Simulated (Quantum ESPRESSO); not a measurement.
**Core-hole calculation of the Ti K edge in TiZnO3 (R3c)**

Aim: the near-edge shape at the Ti K edge of TiZnO3 (R3c), and what the core hole does to it.

Program: Quantum ESPRESSO 7.5. Level of theory: X-ray absorption near-edge structure, plane-wave PAW LDA, one-electron final states by a Lanczos continued fraction. Results are calculated unless marked as measured.

## (1) The starting structure

It takes space group R3c (No. 161, trigonal). Conventional cell: a = 5.142 Å, b = 5.142 Å, c = 13.952 Å, α = 90.00°, β = 90.00°, γ = 120.00°. Zn has 6 O at 2.03 to 2.28 Å nearest. Nearest to Ti lie 6 O at 1.87 to 2.16 Å. Nearest to O lie 2 Ti at 1.87 to 2.16 Å and 2 Zn at 2.03 to 2.28 Å. Farther neighbours and most contacts between anions are not listed.

## (2) Ground state of the crystal

The ground state comes first: it tells whether the system has a gap, which decides how the excited electron is treated.

Contents of scf.in:

```
&control
   calculation='scf', prefix='x', pseudo_dir='../pp', outdir='tmp', tprnfor=.true.
/
&system
   ibrav=0, nat=10, ntyp=4, nbnd=42
   ecutwfc=47, ecutrho=360
   occupations='smearing', smearing='mv', degauss=0.015
/
&electrons
   conv_thr=1.0e-07, electron_maxstep=120
   mixing_beta=0.5
/
ATOMIC_SPECIES
Zn 1.0 Zn.lda-dn-kjpaw.UPF
Ti3 1.0 Ti.lda-nx-kjpaw.UPF
Ti 1.0 Ti.lda-nx-kjpaw.UPF
O 1.0 O.lda-n-kjpaw.UPF
CELL_PARAMETERS angstrom
  2.57095593 1.48434210 4.65056689
  -2.57095593 1.48434210 4.65056689
  0.00000000 -2.96868420 4.65056689
ATOMIC_POSITIONS crystal
Zn   0.72030300 0.72030300 0.72030300
Zn   0.22030300 0.22030300 0.22030300
Ti3  0.99898600 0.99898600 0.99898600
Ti   0.49898600 0.49898600 0.49898600
O    0.27861800 0.89392800 0.63769600
O    0.63769600 0.27861800 0.89392800
O    0.89392800 0.63769600 0.27861800
O    0.39392800 0.77861800 0.13769600
O    0.13769600 0.39392800 0.77861800
O    0.77861800 0.13769600 0.39392800
K_POINTS automatic
6 6 6 0 0 0
```

Contents of Zn.lda-dn-kjpaw.ld1.in:

```
&input
   title='Zn', zed=30., rel=1, iswitch=3, dft='PZ',
   config='[Ar] 4s2 4p0.3 3d9.7'
/
&inputp
   file_pseudopw='Zn.lda-dn-kjpaw.UPF', author='',
   lpaw=.true.,
   pseudotype=3,
   lloc=-1,
   rcloc=1.9,
   which_augfun='PSQ',
   rmatch_augfun_nc=.true.,
   nlcc=.true.,
   new_core_ps=.true.,
   rcore=1.0,
   tm=.true.,
   lgipaw_reconstruction=.true., use_paw_as_gipaw=.true.
/
6
4S  1  0  2.00  0.00  1.20  2.20  0.0
4S  1  0  0.00  6.10  1.20  2.20  0.0
4P  2  1  0.30  0.00  1.20  2.20  0.0
4P  2  1  0.00  6.30  1.20  2.20  0.0
3D  3  2  9.70  0.00  1.20  1.70  0.0
3D  3  2  0.00 -0.80  1.20  1.70  0.0
```

Contents of Ti.lda-nx-kjpaw.ld1.in:

```
&input
   title='Ti', zed=22., rel=1, iswitch=3, dft='PZ',
   config='[Ar] 4s2 4p0 3d2'
/
&inputp
   file_pseudopw='Ti.lda-nx-kjpaw.UPF', author='',
   lpaw=.true.,
   pseudotype=3,
   lloc=-1,
   rcloc=2.55,
   which_augfun='PSQ',
   rmatch_augfun_nc=.true.,
   nlcc=.true.,
   new_core_ps=.true.,
   rcore=1.3,
   tm=.true.,
   lgipaw_reconstruction=.true., use_paw_as_gipaw=.true.
/
6
4S  1  0  2.00  0.00  2.00  2.75  0.0
4S  1  0  0.00  3.00  2.00  2.75  0.0
4P  2  1  0.00  0.00  2.00  2.75  0.0
4P  2  1  0.00  3.00  2.00  2.75  0.0
3D  3  2  2.00  0.00  1.20  2.30  0.0
3D  3  2  0.00  0.30  1.20  2.30  0.0
```

Contents of O.lda-n-kjpaw.ld1.in:

```
&input
   title='O', zed=8., rel=1, iswitch=3, dft='PZ',
   config='[He] 2s2 2p4'
/
&inputp
   file_pseudopw='O.lda-n-kjpaw.UPF', author='',
   lpaw=.true.,
   pseudotype=3,
   lloc=-1,
   rcloc=1.1,
   which_augfun='PSQ',
   rmatch_augfun_nc=.true.,
   nlcc=.true.,
   new_core_ps=.true.,
   rcore=0.7,
   tm=.true.,
   lgipaw_reconstruction=.true., use_paw_as_gipaw=.true.
/
4
2S  1  0  2.00  0.00  1.00  1.30  0.0
2S  1  0  0.00  1.00  1.00  1.30  0.0
2P  2  1  4.00  0.00  0.90  1.35  0.0
2P  2  1  0.00  0.05  0.90  1.35  0.0
```

Started as:

```console
OMP_NUM_THREADS=1 mpirun --oversubscribe --bind-to none -np 4 pw.x -nk 4 -in scf.in > scf.out
```

Output:

```text
     [... banner and references ...]
using ibrav=0 with symmetry is DISCOURAGED, use correct ibrav instead

     G-vector sticks info
     --------------------

     Using Slab Decomposition

     bravais-lattice index     =            0
     lattice parameter (alat)  =      10.4262  a.u.
     unit-cell volume          =     718.5920 (a.u.)^3
     number of atoms/cell      =           10
     number of atomic types    =            4
     number of electrons       =        68.00
     number of Kohn-Sham states=           42
     kinetic-energy cutoff     =      47.0000  Ry
     charge density cutoff     =     360.0000  Ry
     scf convergence threshold =      1.0E-07
     mixing beta               =       0.5000
     number of iterations used =            8  plain     mixing
     Exchange-correlation= SLA  PZ   NOGX NOGC
                           (   1   1   0   0   0   0   0)

     celldm(1)=  10.426230  celldm(2)=   0.000000  celldm(3)=   0.000000
     celldm(4)=   0.000000  celldm(5)=   0.000000  celldm(6)=   0.000000

     crystal axes: (cart. coord. in units of alat)
               a(1) = (   0.465979   0.269033   0.842903 )
               a(2) = (  -0.465979   0.269033   0.842903 )
               a(3) = (   0.000000  -0.538066   0.842903 )

     reciprocal axes: (cart. coord. in units 2 pi/alat)
               b(1) = (  1.073010  0.619503  0.395459 )
               b(2) = ( -1.073010  0.619503  0.395459 )
               b(3) = (  0.000000 -1.239005  0.395459 )

     PseudoPot. #1 for Zn:     Pseudo is Projector augmented-wave + core cor, Zval = 12.0

     PseudoPot. #2 for Ti:     Pseudo is Projector augmented-wave + core cor, Zval =  4.0

     PseudoPot. #3 for Ti:     Pseudo is Projector augmented-wave + core cor, Zval =  4.0

     ../pp/O.lda-n-kjpaw.UPF
     Pseudo is Projector augmented-wave + core cor, Zval =  6.0
     Shape of augmentation charge: PSQ
     Using radial grid of 1095 points,  4 beta functions with:
                l(1) =   0
                l(2) =   0
                l(3) =   1
                l(4) =   1
     Q(r) pseudized with 0 coefficients

     atomic species   valence    mass     pseudopotential
     Zn               12.00     1.00000     Zn( 1.00)
     Ti3               4.00     1.00000     Ti( 1.00)
     Ti                4.00     1.00000     Ti( 1.00)
     O                 6.00     1.00000     O ( 1.00)

      3 Sym. Ops. (no inversion) found

   Cartesian axes

     site n.     atom                  positions (alat units)
         1        Zn     tau(   1) = (   0.0000000   0.0000000   1.8214360  )
         2        Zn     tau(   2) = (   0.0000000  -0.0000000   0.5570820  )
         3        Ti3    tau(   3) = (   0.0000000   0.0000000   2.5261440  )
         4        Ti     tau(   4) = (   0.0000000   0.0000000   1.2617900  )
         5        O      tau(   5) = (  -0.2867214  -0.0276690   1.5258579  )
         6        O      tau(   6) = (   0.1673227  -0.2344736   1.5258579  )
         7        O      tau(   7) = (   0.1193987   0.2621425   1.5258579  )
         8        O      tau(   8) = (  -0.1792574   0.2413640   1.1044065  )
         9        O      tau(   9) = (  -0.1193987  -0.2759235   1.1044065  )
        10        O      tau(  10) = (   0.2986561   0.0345594   1.1044065  )

     number of k points=    40  Marzari-Vanderbilt smearing, width (Ry)=  0.0150
                       cart. coord. in units 2pi/alat
        k(    1) = (   0.0000000   0.0000000   0.0000000), wk =   0.0092593
        k(    2) = (   0.0000000  -0.2065009   0.0659098), wk =   0.0555556
        k(    3) = (   0.0000000  -0.4130018   0.1318196), wk =   0.0555556
        k(    4) = (  -0.0000000   0.6195027  -0.1977294), wk =   0.0277778
        k(    5) = (  -0.1788350  -0.1032504   0.1318196), wk =   0.0555556
[...]
k(   38) = (  -0.1788350  -0.7227531  -0.0659098), wk =   0.0555556
        k(   39) = (  -0.1788350  -0.5162522  -0.1318196), wk =   0.0555556
        k(   40) = (   0.7153401  -0.2065009   0.2636392), wk =   0.0555556

     Dense  grid:    82835 G-vectors     FFT dimensions: (  64,  64,  64)

     Smooth grid:    31329 G-vectors     FFT dimensions: (  45,  45,  45)

     Initial potential from superposition of free atoms

     starting charge      67.9922, renormalised to      68.0000
     Starting wfcs are   60 randomized atomic wfcs
     Checking if some PAW data can be deallocated...

     per-process dynamical memory:   100.9 Mb

     Self-consistent Calculation

     iteration #  1     ecut=    47.00 Ry     beta= 0.50
     Davidson diagonalization with overlap
     ethr =  1.00E-02,  avg # of iterations =  2.0

     total energy              =    -888.39448220 Ry
     estimated scf accuracy    <       3.07819720 Ry

     iteration #  2     ecut=    47.00 Ry     beta= 0.50
     Davidson diagonalization with overlap
     ethr =  4.53E-03,  avg # of iterations =  3.9

     total energy              =    -887.89356181 Ry
     estimated scf accuracy    <       9.26915824 Ry

     iteration #  3     ecut=    47.00 Ry     beta= 0.50
     Davidson diagonalization with overlap
     ethr =  4.53E-03,  avg # of iterations =  2.2

     total energy              =    -889.71645808 Ry
     estimated scf accuracy    <       0.26531470 Ry

     iteration #  4     ecut=    47.00 Ry     beta= 0.50
     Davidson diagonalization with overlap
     ethr =  3.90E-04,  avg # of iterations =  4.7

     total energy              =    -889.74485588 Ry
     estimated scf accuracy    <       0.23468990 Ry

     iteration #  5     ecut=    47.00 Ry     beta= 0.50
     Davidson diagonalization with overlap
     ethr =  3.45E-04,  avg # of iterations =  1.6

     total energy              =    -889.74687003 Ry
     estimated scf accuracy    <       0.03079841 Ry

[...]
total energy              =    -889.76614959 Ry
[...]
iteration # 14     ecut=    47.00 Ry     beta= 0.50
     Davidson diagonalization with overlap
     ethr =  5.81E-10,  avg # of iterations = 10.9

     total energy              =    -889.76615359 Ry
     estimated scf accuracy    <       0.00000070 Ry

     iteration # 15     ecut=    47.00 Ry     beta= 0.50
     Davidson diagonalization with overlap
     ethr =  5.81E-10,  avg # of iterations =  1.0

     total energy              =    -889.76615351 Ry
     estimated scf accuracy    <       0.00000040 Ry

     iteration # 16     ecut=    47.00 Ry     beta= 0.50
     Davidson diagonalization with overlap
     ethr =  5.81E-10,  avg # of iterations =  2.0

     End of self-consistent calculation

          k = 0.0000 0.0000 0.0000 (  3937 PWs)   bands (ev):

   -11.1591  -9.8630  -9.8630  -9.6718  -9.5352  -9.5352   0.7179   1.1801
     1.1801   1.4723   1.4723   1.7974   1.8292   1.8709   1.8709   2.0966
     2.0966   2.2047   2.2047   3.0434   3.0434   3.1202   3.5273   3.5934
     3.7046   3.7046   4.2106   5.4327   5.4327   5.5597   5.7324   5.7324
     6.3839   6.3839   9.1792   9.1792   9.4989   9.8713  10.0201  10.0201
    10.3751  11.5063

     [... bands of 39 further k-points ...]

     the Fermi energy is     7.7609 ev

!    total energy              =    -889.76615354 Ry
     total all-electron energy =    -11480.093938 Ry
     estimated scf accuracy    <       0.00000003 Ry
     smearing contrib. (-TS)   =       0.00000000 Ry
     internal energy E=F+TS    =    -889.76615354 Ry

     The total energy is F=E-TS. E is the sum of the following terms:
     one-electron contribution =    -181.33936030 Ry
     hartree contribution      =     156.12544756 Ry
     xc contribution           =    -176.90935430 Ry
     ewald contribution        =    -332.47130198 Ry
     one-center paw contrib.   =    -355.17158452 Ry

     convergence has been achieved in  16 iterations

     Forces acting on atoms (cartesian axes, Ry/au):

     atom    1 type  1   force =    -0.00000000   -0.00000000   -0.00256559
     atom    2 type  1   force =     0.00000000    0.00000000   -0.00254749
     atom    3 type  2   force =    -0.00000000   -0.00000000    0.00748511
     atom    4 type  3   force =     0.00000000   -0.00000000    0.00750767
     atom    5 type  4   force =     0.00250615    0.00644728   -0.00165091
     atom    6 type  4   force =    -0.00683658   -0.00105325   -0.00165091
     atom    7 type  4   force =     0.00433044   -0.00539403   -0.00165091
     atom    8 type  4   force =    -0.00250016    0.00645881   -0.00164232
     atom    9 type  4   force =    -0.00434341   -0.00539461   -0.00164232
     atom   10 type  4   force =     0.00684357   -0.00106420   -0.00164232

     Total force =     0.020717     Total SCF correction =     0.000132

     XML data file, charge density, pseudopotentials, collected wavefunctions

=------------------------------------------------------------------------------=
   JOB DONE.
=------------------------------------------------------------------------------=
```

It took 48 s on 4 MPI ranks of AMD EPYC 9R14 (Zen 4), shared host; peak memory 0.2 GiB; 3.2 min of CPU time.

Absorbing atoms carry a label of their own (element plus a letter or digit), as the spectrum program needs them as separate species.

The mesh shows a gap of 2.76 eV, so the hole is first treated in a charged cell, without the excited electron.

## (3) Spectrum without a core hole, Ti atom 3

This cheap baseline ignores the attraction of the hole: it shows the absorber's empty states as they are in the ground state.

The absorber has 3 O at 1.87 Å and 3 O at 2.16 Å (distorted octahedral, site symmetry 3).

Contents of xspectra.in:

```
&input_xspectra
   calculation='xanes_dipole', edge='K'
   prefix='x', outdir='tmp', xiabs=2, xe0=7.7642
   xonly_plot=.false., x_save_file='xanes.sav'
   xniter=3000, xcheck_conv=20, xerror=0.005
   xcoordcrys=.false., xepsilon(1)=1, xepsilon(2)=0, xepsilon(3)=0
/
&plot
   xnepoint=413, xemin=-10, xemax=45, terminator=.true., cut_occ_states=.true.
   xgamma=0.4
/
&pseudos
   filecore='../Ti.wfc'
/
&cut_occ
   cut_desmooth=0.1, cut_stepl=0.05, cut_stepu=0.05, cut_ierror=1e-5
/
4 4 4 0 0 0
```

Started as:

```console
OMP_NUM_THREADS=1 mpirun --oversubscribe --bind-to none -np 4 xspectra.x -nk 4 -in xspectra.in > xspectra.out
```

Output:

```text
     [... banner and references ...]
Reading input_file

     calculation: xanes_dipole

     xepsilon  [cartesian coordinates]:   1.000000   0.000000   0.000000

     xonly_plot: FALSE
        => complete calculation: Lanczos + spectrum plot

     filecore (core-wavefunction file): ../Ti.wfc

     main plot parameters:
        cut_occ_states: TRUE
        gamma_mode:  constant
        -> using xgamma [eV]:  0.40
        xemin [eV]: -10.00
        xemax [eV]:  45.00
        xnepoint:  413
        xe0 [eV]:   7.764200 (energy zero read in input file)

[...]
Results of STEP 1 successfully written in x_save_file
     x_save_file name:
     ->  xanes.sav
     x_save_file version:  2

     ... End STEP 1 ...

     ... Begin STEP 2 ...

     The spectrum is calculated using the following parameters:
        xe0 [eV]:    7.7642
        the occupied states are elimintate from the spectrum
        xemin [eV]: -10.00
        xemax [eV]:  45.00
        xnepoint:  413
        constant broadening parameter [eV]:    0.400
        Core level energy [eV]:  -4966.
         (from electron binding energy of neutral atoms in X-ray data booklet)

     Cross-section successfully written in xanes.dat

     ... End STEP 2 ...

                                END JOB XSpectra
```

Wall time 40 s (4 MPI ranks); peak memory 0.15 GiB; 2.6 min of CPU time.

The Ti K spectrum, Ti atom 3, no core hole (energy from the lowest empty level; intensity scaled to a mean of 1 over the first 20 eV; the points at xe0, where the cut of filled states can leave a spike, are interpolated; polarised curves are means over the symmetry-equivalent atoms):

| E (eV) | isotropic | ε ⊥ c | ε ∥ c |
| --- | --- | --- | --- |
| -2.0 | 0.03 | 0.03 | 0.02 |
| -1.0 | 0.04 | 0.05 | 0.04 |
| 0.0 | 0.15 | 0.17 | 0.12 |
| 1.0 | 0.19 | 0.20 | 0.16 |
| 2.0 | 0.22 | 0.28 | 0.09 |
| 3.0 | 0.45 | 0.60 | 0.17 |
| 4.0 | 0.38 | 0.49 | 0.15 |
| 5.0 | 0.13 | 0.15 | 0.10 |
| 6.0 | 0.19 | 0.17 | 0.23 |
| 7.0 | 0.28 | 0.26 | 0.34 |
| 8.0 | 0.27 | 0.27 | 0.28 |
| 9.0 | 0.35 | 0.36 | 0.35 |
| 10.0 | 0.38 | 0.27 | 0.60 |
| 11.0 | 0.79 | 0.62 | 1.15 |
| 12.0 | 1.52 | 1.14 | 2.28 |
| 13.0 | 1.76 | 1.36 | 2.56 |
| 14.0 | 1.61 | 1.23 | 2.37 |
| 15.0 | 1.69 | 1.46 | 2.16 |
| 16.0 | 2.21 | 2.49 | 1.65 |
| 17.0 | 2.66 | 3.09 | 1.81 |
| 18.0 | 2.52 | 2.77 | 2.02 |
| 19.0 | 1.78 | 1.92 | 1.51 |
| 20.0 | 1.34 | 1.10 | 1.80 |
| 21.0 | 1.62 | 1.52 | 1.83 |
| 22.0 | 2.04 | 2.02 | 2.08 |
| 23.0 | 1.61 | 1.52 | 1.79 |
| 24.0 | 1.33 | 1.23 | 1.52 |
| 25.0 | 1.17 | 1.20 | 1.11 |
| 26.0 | 0.98 | 0.94 | 1.06 |
| 27.0 | 1.10 | 0.93 | 1.42 |
| 28.0 | 1.09 | 1.05 | 1.16 |
| 29.0 | 1.32 | 1.37 | 1.23 |
| 30.0 | 1.74 | 2.02 | 1.19 |
| 31.0 | 1.81 | 1.99 | 1.45 |
| 32.0 | 1.83 | 2.02 | 1.45 |

Main maxima below 30 eV (height): 0.6 eV (0.23), 3.6 eV (0.46), 12.5 eV (1.80), 14.9 eV (1.71), 16.7 eV (2.70), 22.1 eV (2.06), 23.3 eV (1.67) and 27.2 eV (1.16). A K edge sees empty p states. The weak features of the first eV are p character mixed into the empty d bands; the main 4p edge lies above them.

## (4) Another broadening

The final state's lifetime shortens with energy, so measured features broaden above the edge; the saved Lanczos coefficients are redrawn with a width that grows.

Contents of xspectra_plot.in:

```
&input_xspectra
   calculation='xanes_dipole', edge='K'
   prefix='x', outdir='tmp', xiabs=2, xe0=7.7642
   xonly_plot=.true., x_save_file='xanes.sav'
   xniter=3000, xcheck_conv=20, xerror=0.005
   xcoordcrys=.false., xepsilon(1)=1, xepsilon(2)=0, xepsilon(3)=0
/
&plot
   xnepoint=413, xemin=-10, xemax=45, terminator=.true., cut_occ_states=.true.
   gamma_mode='variable', gamma_energy(1)=4, gamma_energy(2)=25, gamma_value(1)=0.47, gamma_value(2)=4
/
&pseudos
   filecore='../Ti.wfc'
/
&cut_occ
   cut_desmooth=0.1, cut_stepl=0.05, cut_stepu=0.05, cut_ierror=1e-5
/
4 4 4 0 0 0
```

Started as:

```console
OMP_NUM_THREADS=1 xspectra.x -in xspectra_plot.in > xspectra_plot.out
```

Output:

```text
     [... banner and references ...]
Reading input_file
     -------------------------------------------------------------------------

     calculation: xanes_dipole

     xonly_plot: TRUE
        => only the spectrum plot

     main plot parameters:
        cut_occ_states: TRUE
        gamma_mode:  variable
        -> first, constant up to point ( 4.00, 0.47) [eV]
        -> then, linear up to point (25.00, 4.00) [eV]
        -> finally, constant up to xemax
        xemin [eV]: -10.00
        xemax [eV]:  45.00
        xnepoint:  413
[...]
xemin [eV]: -10.00
        xemax [eV]:  45.00
        xnepoint:  413
        energy-dependent broadening parameter:
         -> first, constant up to point ( 4.00, 0.47) [eV]
         -> then, linear up to point (25.00, 4.00) [eV]
         -> finally, constant up to xemax
        Core level energy [eV]:  -4966.
         (from electron binding energy of neutral atoms in X-ray data booklet)

     Cross-section successfully written in xanes.dat

     -------------------------------------------------------------------------
                                END JOB XSpectra
     -------------------------------------------------------------------------
[key lines of the parts left out:]
Fermi level [eV]:   6.3839
```

Elapsed: 2.9 s, on 1 MPI rank; peak memory 0.05 GiB.

With a Lorentzian half width 0.47 eV up to 4 eV, rising linearly to 4 eV at 25 eV (counted from xe0, 1.4 eV below the zero used here), the maxima are 0.6 eV (0.25), 2.9 eV (0.49) and 16.9 eV (1.91).

## (5) Cell without a hole, the energy reference

The photon energy needs a difference of total energies, so the cell and mesh of the coming hole run are first run without a hole.

Contents of scf.in:

```
&control
   calculation='scf', prefix='x', pseudo_dir='../pp', outdir='tmp', tprnfor=.true.
/
&system
   ibrav=0, nat=10, ntyp=3, nbnd=38
   ecutwfc=47, ecutrho=360
   occupations='fixed'
/
&electrons
   conv_thr=1.0e-07, electron_maxstep=120
   mixing_beta=0.5
/
ATOMIC_SPECIES
Zn 1.0 Zn.lda-dn-kjpaw.UPF
Ti 1.0 Ti.lda-nx-kjpaw.UPF
O 1.0 O.lda-n-kjpaw.UPF
CELL_PARAMETERS angstrom
  -2.57095593 4.45302630 0.00000000
  2.57095593 4.45302630 0.00000000
  -2.57095593 -1.48434210 -4.65056689
ATOMIC_POSITIONS crystal
Zn   0.72030300 0.55939400 0.83909100
Zn   0.22030300 0.55939400 0.33909100
Ti   0.99898600 0.00202800 0.00304200
Ti   0.49898600 0.00202800 0.50304200
O    0.89392800 0.46837600 0.18975800
O    0.27861800 0.82745400 0.18975800
O    0.63769600 0.08368600 0.18975800
O    0.77861800 0.08368600 0.68975800
O    0.39392800 0.82745400 0.68975800
O    0.13769600 0.46837600 0.68975800
K_POINTS automatic
5 5 5 0 0 0
```

Started as:

```console
OMP_NUM_THREADS=1 mpirun --oversubscribe --bind-to none -np 4 pw.x -nk 4 -in scf.in > scf.out
```

Output:

```text
     [... banner and references ...]
[banner, memory and clock lines left out]
using ibrav=0 with symmetry is DISCOURAGED, use correct ibrav instead

     G-vector sticks info

     bravais-lattice index     =            0
     lattice parameter (alat)  =       9.7168  a.u.
     unit-cell volume          =     718.5920 (a.u.)^3
     number of atoms/cell      =           10
     number of atomic types    =            3
     number of electrons       =        68.00
[...]
Forces acting on atoms (cartesian axes, Ry/au):

     atom    1 type  1   force =     0.00000000    0.00000000   -0.00257601
     atom    2 type  1   force =     0.00000000    0.00000000   -0.00257601
     atom    3 type  2   force =    -0.00000000   -0.00000000    0.00751794
[...]
atom    9 type  3   force =    -0.00434739   -0.00539449   -0.00164731
     atom   10 type  3   force =     0.00684546   -0.00106771   -0.00164731

     Total force =     0.020751     Total SCF correction =     0.000082

     XML data file, charge density, pseudopotentials, collected wavefunctions
[key lines of the parts left out:]
!    total energy              =    -889.76614136 Ry
convergence has been achieved in  19 iterations
```

Elapsed: 35 s, on 4 MPI ranks; peak memory 0.19 GiB.

Reference energy: -156194.635 eV with the cores included.

(Continued in part 2 of 4.)

[Banner, clock and machine lines of the logs are left out without a mark of their own.]

[Logs are printed without paths, hosts, clocks, repeated set-up lines and the standing remarks that a program may print on its own settings, such as how far it seeks lower states.]

[Hosts, paths, dates, database ids (printed as entryN), source tags and the programs' standing remarks are cut or masked in the printed files.]

[Lists of maxima count a maximum above −3 eV only where it reaches 4 % of the highest in the window and stands out from its surroundings by 2 % of it (1.5 % where it reaches 55 %); shoulders and weaker maxima are passed over, and of the rest the first, up to two pre-edge ones and the few strongest are named.]
